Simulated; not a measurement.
# H_i (antibonding, by As) (+1) in a 24-atom cell of As2Ir (P2_1/c), part 2 of 2

Wanted: the geometry of H_i (antibonding, by As) at charge +1 in As2Ir (P2_1/c), and the states that it brings. We take a cell of 24 host atoms with 1 H put in.

Plane-wave PAW DFT, PBEsol; relaxation and single points of a defect supercell at fixed charge in a uniform background.

So far: Set-up; Geometry, PBEsol.

## Step 3: Levels and charges at this geometry

Level of this step: plane-wave PAW DFT, PBEsol; single point of a charged defect supercell on the structure relaxed with PBEsol; PAW set soft_1.

The relaxed structure is kept and the sampling changed to a 2×2×2 shifted mesh. This run also reports how far each state near the gap is spread.

The sampling is now a 2×2×2 shifted mesh.

File qp1.point/input.yaml:

```yaml
crystal:
  checkpoint: "../qp1.relax.run"
  host: checkpoint
total_charge: 1
basis:
  ecutwfc: 420
  xc_grid: 2
hamiltonian:
  xc: pbesol
  pseudopotentials: { kind: paw, paw: { folder: soft_1 }, xc_functional: pbe }
kpoints:
  mp_grid: { grid: [2, 2, 2], shift: [0.5, 0.5, 0.5] }
scf:
  occupations: { method: fermi_dirac, width: 0.01 }
  max_iter: 60
output:
  forces: true
  eigenvalues: true
  charged_corrections:
    epsilon: [[19.36, 0.0, -0.27], [0.0, 22.36, 0.0], [-0.27, 0.0, 19.19]]
    static_epsilon: [[26.76, 0.0, -0.14], [0.0, 29.56, 0.0], [-0.14, 0.0, 26.81]]
    defect_position: [0.32942, 0.240022, 0.380176]
  eigenstates: { localisation: true }
  populations: true
  band_densities: [{ bands: [v1, v1] }, { bands: [c1, c1] }]
  write_density: true
  write_potential: true
  volumetric_format: npy
  elf: true
checkpoint:
  read: "../qp1.relax.run"
  write: "../qp1.point.run"
  compress: false
  write_wavefunctions: false
  write_every: 100000
```

On the command line:

```
$ dft run input.yaml --threads 8 --pin off --max-ram 15073MiB --backend cpu --events-out ev --progress --plain --runs-dir out
```

Numbers of over 12 decimals in the logs are rounded to 6 here.

The log of the run:

```text
[...]
crystal.checkpoint: the structure is that of <dir>, a `relax` run, at its step 15: its result, under pbesol at a charge of 1 e; 25 atoms read, 0 with a starting moment; crystal.structure_sha256 for this input is
[...]
Crystal: 25 atoms, lattice volume = 417.605 Å³
Basis set: ecut = 420 eV, 8179 PW (Γ), exchange–correlation on 120×96×120 points (8 copies of the dense FFT grid, shifted against one another)
Bands: 226, of which v1, the nominal top of the filled ones, is band 188 counted from 1 (187 counted from 0)
Symmetry: 1 space group operations
[...]
k-points: 4 of 8 (time reversal used)
[...]
SCF iter   8: F=-171453.521617 eV  HF=-171453.521617 eV  |F-HF|=4.37e-10  |Δ(HF+E_count)|=   6.40e-9  Δρ=1.36e-6  dr2=5.60e-9  ethr=2.66e-11  ⟨swp⟩=7.0  Hψ=5432  notcnv=0
SCF 1 converged in 8 iterations: F = -171453.521617 eV  dr2 = 5.60e-9
[...]
SCF converged after 8 iterations
Free energy (F): -171453.521617 eV
[...]
Internal energy: -171453.521617 eV  (E = F + TS)
E sigma→0 (E₀):  -171453.521617 eV
Fermi energy:    15.196534 eV
[...]
--- Forces (eV/Å), atoms counted from 1 ---
  atom   1  As    -0.18481912    -0.02272911    -0.22244668
  atom   2  As    -0.25156615    -0.00855580    -0.25926204
  atom   3  As    -0.06842716     0.00403595    -0.20384841
  [... 3 atoms left out ...]
  atom   7  As     0.01730755    -0.03642644     0.20973951
  [... 1 atom left out ...]
  atom   9  As    -0.10063348    -0.03461394    -0.50220064
  [... 1 atom left out ...]
  atom  11  As    -0.38279878     0.08329449    -0.25736815
  [... 1 atom left out ...]
  atom  13  As     0.15310135     0.00500660     0.49782234
  [... 4 atoms left out ...]
  atom  18  Ir    -0.11551304    -0.01006664    -0.05645409
  atom  19  Ir    -0.27551612    -0.20403481    -0.08893228
  [... 2 atoms left out ...]
  atom  22  Ir     0.16749690     0.01742439     0.07769788
  [... 1 atom left out ...]
  atom  24  Ir     0.18786543     0.06203200     0.23784603
  atom  25  H     -0.05061405     0.12308769    -0.21959190
  max |Σ_I F_I| component: 1.11e-6 eV/Å
[...]
F Makov-Payne    = n/a  (the rows are of the electrons' constant alone; dft place-levels tells what screens the charge)
[...]
--- Band table (eV) ---
[...]
[... further k-points left out ...]
--- Löwdin populations: 25 sites ---
  site symbol       q [e]
     0     As     15.0403
     1     As     15.0469
     2     As     15.0483
  [... 3 atoms left out ...]
     6     As     15.0493
  [... 1 atom left out ...]
     8     As     15.0147
  [... 1 atom left out ...]
    10     As     14.9820
  [... 1 atom left out ...]
    12     As     14.9917
  [... 4 atoms left out ...]
    17     Ir     16.6059
    18     Ir     16.5820
  [... 2 atoms left out ...]
    21     Ir     16.6047
  [... 1 atom left out ...]
    23     Ir     16.5933
    24      H      0.9810
  spilling = 0.004852 (of n_electrons = 376.000000)
--- Band densities, each state counted as filled ---
  window                                       electrons  max residual (eV)  cut levels
  bands: [v1, v1]                               2.000000             2.0e-9           0
  bands: [c1, c1]                               2.000000             8.8e-5           0
```

Run time: 14 s. Hardware: 8 threads of Arm Neoverse V2, shared host; peak memory 2 GiB; 1.8 min of CPU time.

Under PBEsol at a 2×2×2 shifted mesh the largest force component on this structure is 0.50 eV/Å, so it isn't at rest in these settings.

States next to the filling edge at the first k-point, on the run's own zero (eigenstates.tsv). The participation number counts the atoms that a state is spread over, of 25; bands count from 0.

| spin | band | energy (eV) | occupation | participation | largest share on | share |
| --- | --- | --- | --- | --- | --- | --- |
| both | 182 | 13.700 | 2.00 | 17.3 | Ir18 | 0.09 |
| both | 183 | 13.922 | 2.00 | 17.4 | Ir20 | 0.10 |
| both | 184 | 14.102 | 2.00 | 19.7 | Ir19 | 0.09 |
| both | 185 | 14.268 | 2.00 | 21.3 | As2 | 0.08 |
| both | 186 | 14.358 | 2.00 | 20.3 | As6 | 0.07 |
| both | 187 | 14.600 | 2.00 | 21.2 | As8 | 0.07 |
| both | 188 | 15.813 | 0.00 | 17.8 | Ir24 | 0.09 |
| both | 189 | 15.931 | 0.00 | 20.0 | Ir24 | 0.08 |
| both | 190 | 16.104 | 0.00 | 21.4 | Ir18 | 0.07 |
| both | 191 | 16.230 | 0.00 | 16.0 | Ir18 | 0.12 |
| both | 192 | 16.341 | 0.00 | 20.0 | Ir24 | 0.09 |

Under PBEsol at the first k-point of a 2×2×2 shifted mesh, the highest filled state is spread over 21 of 25 atoms, and the lowest empty one, 1.21 eV above it, is spread over 18 of 25 atoms.

Valence electrons by atom (Löwdin), nearest atoms first, with the excess over far atoms of the same element, which can also hold differences between inequivalent host sites (the log counts sites from 0):

| atom | distance from the centre (Å) | electrons | excess |
| --- | --- | --- | --- |
| H25 | 1.15 | 0.981 | - |
| As13 | 1.52 | 14.992 | -0.038 |
| Ir19 | 1.92 | 16.582 | -0.026 |
| As11 | 2.02 | 14.982 | -0.048 |
| As3 | 2.48 | 15.048 | 0.018 |
| As7 | 2.66 | 15.049 | 0.019 |
| Ir24 | 2.74 | 16.593 | -0.014 |
| Ir22 | 2.90 | 16.605 | -0.003 |

Smooth density of the highest filled band in the ab plane at fractional z = 0.380, through the centre, with atoms of As and H within 0.45 Å of it.

Values in units of 1e-2 Å⁻³, 10 rows by 16 columns, each cell a mean:
```
1.1 1.6 1.1 0.4 0.2 0.3 0.5 0.4 0.4 0.2 0.3 0.2 0.1 0.2 0.2 0.5
1.3 1.3 0.8 0.3 0.1 0.2 0.5 0.6 0.8 0.8 0.3 0.2 0.2 0.2 0.2 0.6
0.4 0.6 0.4 0.2 0.1 0.1 0.2 0.4 0.4 0.6 0.4 0.2 0.1 0.1 0.1 0.2
0.4 0.3 0.2 0.1 0.1 0.0 0.1 0.1 0.2 0.4 0.5 0.3 0.1 0.1 0.2 0.3
1.7 0.8 0.3 0.1 0.1 0.1 0.1 0.1 0.1 0.3 0.5 0.5 0.3 0.1 0.4 1.4
2.8 2.2 0.7 0.3 0.3 0.3 0.3 0.3 0.3 0.4 0.4 0.3 0.4 0.2 0.3 1.3
0.8 1.2 0.7 0.3 0.3 0.5 0.5 0.5 0.4 0.4 0.5 0.5 0.4 0.3 0.2 0.4
0.4 0.2 0.3 0.2 0.1 0.2 0.3 0.3 0.3 0.2 0.2 0.2 0.2 0.1 0.2 0.5
0.4 0.3 0.2 0.1 0.0 0.0 0.1 0.2 0.1 0.1 0.2 0.2 0.1 0.0 0.1 0.3
1.2 1.3 0.7 0.2 0.1 0.1 0.2 0.2 0.1 0.2 0.5 0.4 0.2 0.1 0.2 0.5
```
Columns run along a (8.7 Å), rows up along b (6.7 Å). Atoms in or near the plane, at fractional coordinates: As at (0.70, 0.42), As at (0.74, 0.94), H at (0.46, 0.10).

Smooth density of the lowest empty band in the ab plane at fractional z = 0.380, through the centre, with atoms of As and H within 0.45 Å of it.

Ten steps, logarithmic in the rise over the least value, from '_' (0.01 × 1e-2 Å⁻³) to '@' (2.25 × 1e-2 Å⁻³), each cell a mean:
```
**##**==::::----==++**######******--__##**==--==
++****++--::::::--==++**##****##%%##::**++==--==
%%%%**==----------==**##@@@@##++%%@@@@@@##++++**
##%%##++::..------==++**%%@@@@**++%%@@@@%%**==**
++****++--..::--==--==++****%%##--++##%%##**--==
==========----====----==++==++**++::==++**++----
**++========++++++==--------==****++::--====++++
####**++==++******++==------++**##**==::::==++##
%%%%##**++++********==--::==**####**++--::--++##
########++==++******++--::--++**++++====----==++
==******==--::==++++++==----++****++++++==------
++++====----------==++++++++++**********++======
****==::::--==========**####**++++********==--++
++++==::::--==++++++++++****++--::==++++++++==--
======------==++++******++==----++++++++++======
==++++++++==++++++**####**++++**%%%%##**++==--==
======++++++++++++****##++==++##%%@@@@%%**==----
**++----======++++**####**==--++##%%@@%%##++==++
```
Columns run along a (8.7 Å), rows up along b (6.7 Å). Atoms in or near the plane, at fractional coordinates: As at (0.70, 0.42), As at (0.74, 0.94), H at (0.46, 0.10).

Electrostatic potential energy in the ab plane at fractional z = 0.380, through the centre, with atoms of As and H within 0.45 Å of it. With pseudopotentials it is smooth inside the atoms' cores, unlike the true potential.

Ten even steps from '_' (-5 eV) to '@' (18 eV), each cell a mean:
```
**++++++##@@@@@@@@%%##****####::==@@@@++::####**
::--**##%%@@@@@@@@%%**::..==**++..##@@##..++**==
____==##@@@@@@@@@@%%**..____==##==..--::..++**::
..__--##@@@@@@@@@@@@##==____--##%%**--::==####++
++--++##@@@@@@@@@@@@@@##==--++##@@@@%%%%%%%%%%##
++++##%%@@@@@@@@@@@@@@@@%%####%%@@@@@@@@@@@@%%##
..::++%%@@@@@@@@@@@@@@@@@@%%%%####%%@@@@@@@@##--
__....++%%@@@@@@@@@@@@@@@@%%**::::==##@@@@@@##::
__::..::##@@@@%%%%@@@@@@@@%%--__--::::##@@@@%%--
::____::**%%%%%%##%%%%@@@@%%--::%%@@::--%%@@%%##
**==--++##%%%%##****####%%%%**..**@@++..**%%%%##
**####%%@@@@@@%%******++**##%%++::::....**%%##**
==++%%@@@@@@@@%%%%##++====**%%%%**----++##%%##++
==++##@@@@@@@@@@%%%%**++==++##%%@@%%%%%%@@@@%%**
++++**%%@@@@@@@@@@##++++****##%%@@@@@@@@@@@@@@##
++==++##@@@@@@@@@@##..__++######****%%@@@@@@@@%%
**::::++%%@@@@@@@@%%--__::####--__..::**@@@@@@%%
**--::==##@@@@@@@@%%##++**##**..--##++..**%%@@%%
```
Columns run along a (8.7 Å; values clipped at the 3rd and 97th percentile), rows up along b (6.7 Å). Atoms in or near the plane, at fractional coordinates: As at (0.70, 0.42), As at (0.74, 0.94), H at (0.46, 0.10).

## Step 4: A series in cutoff

File qp1.s0/input.yaml:

```yaml
crystal:
  checkpoint: "../qp1.relax.run"
  host: checkpoint
total_charge: 1
basis:
  ecutwfc: 250
  xc_grid: 2
hamiltonian:
  xc: pbesol
  pseudopotentials: { kind: paw, paw: { folder: soft_1 }, xc_functional: pbe }
kpoints:
  mp_grid: { grid: [2, 2, 2], shift: [0.5, 0.5, 0.5] }
scf:
  occupations: { method: fermi_dirac, width: 0.01 }
  max_iter: 60
output:
  forces: true
  eigenvalues: true
  charged_corrections:
    epsilon: [[19.36, 0.0, -0.27], [0.0, 22.36, 0.0], [-0.27, 0.0, 19.19]]
    static_epsilon: [[26.76, 0.0, -0.14], [0.0, 29.56, 0.0], [-0.14, 0.0, 26.81]]
    defect_position: [0.32942, 0.240022, 0.380176]
checkpoint:
  write: "../qp1.s0.run"
  compress: false
  write_wavefunctions: false
  write_every: 100000
```

Single points on the same structure, on Arm Neoverse V2, shared host:

| setting | threads | energy less the last (eV) | largest force (eV/Å) | SCF cycles | time | peak memory (GiB) |
| --- | --- | --- | --- | --- | --- | --- |
| 250 | 8 | 19.0634 | 0.612 | 9 | 6.5 s | 1.2 |
| 350 | 8 | 0.1759 | 0.502 | 9 | 9.7 s | 1.7 |
| 460 | 8 | 0.0171 | 0.502 | 9 | 14 s | 2.3 |
| 520 | 8 | 0.0083 | 0.502 | 9 | 16 s | 2.6 |
| 600 | 8 | 0.0034 | 0.502 | 9 | 19 s | 3.0 |
| 800 | 8 | 0.0000 | 0.502 | 9 | 30 s | 4.3 |

From the caveats of place-levels on the PBEsol run of this state at a 2×2×2 shifted mesh, each cut to its opening words:

- charge +1: it parts from the run at its places by a charge that spreads by about 2.8 Å along one vector (1 Å or more is wide), by its potential at epsilon [[19.36, 0, [...]
- charge +1: its displacements don't fall off away from the defect: farther atoms stand 0.017 Å off the host's places

## Step 5: Results

```yaml
charge: +1
total_moment: none, the run has no spin polarisation
energy_gained_in_the_first_finished_relaxation_of_this_state_as_set_up: 1.29 eV, from the start as set up
largest_displacement_from_the_places_given_at_the_start: 1.15 Å
neighbours_of_h25: Ir 1.73, Ir 1.87, As 2.07, As 2.26, As 2.29, As 2.31 Å
highest_filled_state_at_the_first_k_point: spread over 21 of 25 atoms
lowest_empty_state_at_the_first_k_point: 1.21 eV above it, spread over 18 of 25 atoms
```

**Reading.** At charge +1 the cell relaxes by 1.29 eV from its start (a figure that depends in part on that start) in its first finished relaxation; after the last one (PBEsol) atoms stand up to 1.15 Å from the places given at the start; at the first k-point the highest filled state is spread over 21 of 25 atoms and the lowest empty one lies 1.21 eV above it. place-levels (PBEsol) holds charge +1 at 0 μB, and puts (+1/0) at 0.78 eV (no change of the lowest state) above the valence top, with a gap of 0.76 eV. The energy fell by 1.291 eV from the randomly displaced start; against the sites as typed, H25 ends farthest off, by 1.15 Å, once the mean shift is taken out. H25 ends 1.15 Å from where it was put, so the defect's name tells the start alone. Against a neutral run at the same places, place-levels reads the difference in charge as wide (2.81 Å where it is widest against the cell, wide from 1.02 Å); the carrier so read can be that of either run. What this leaves open: the images are only 6.7 Å apart; PBEsol makes the gap too small and tends to spread out bound carriers; spin–orbit coupling, which can matter with heavy atoms, is left out; force components of up to 0.50 eV/Å remain in a run at the final settings.

[Logs are printed without paths, hosts, clocks, repeated set-up lines and the standing remarks that a program may print on its own settings, such as how far it seeks lower states.]

[Hosts, paths, dates, database ids (printed as entryN), source tags and the programs' standing remarks are cut or masked in the printed files.]

[A defect's name tells the site on which it was built; relaxed atoms can leave that site.]

[For some hosts the program warned that the k-mesh of the response run may be too coarse for force constants and the static dielectric constant; such warnings are not shown here.]
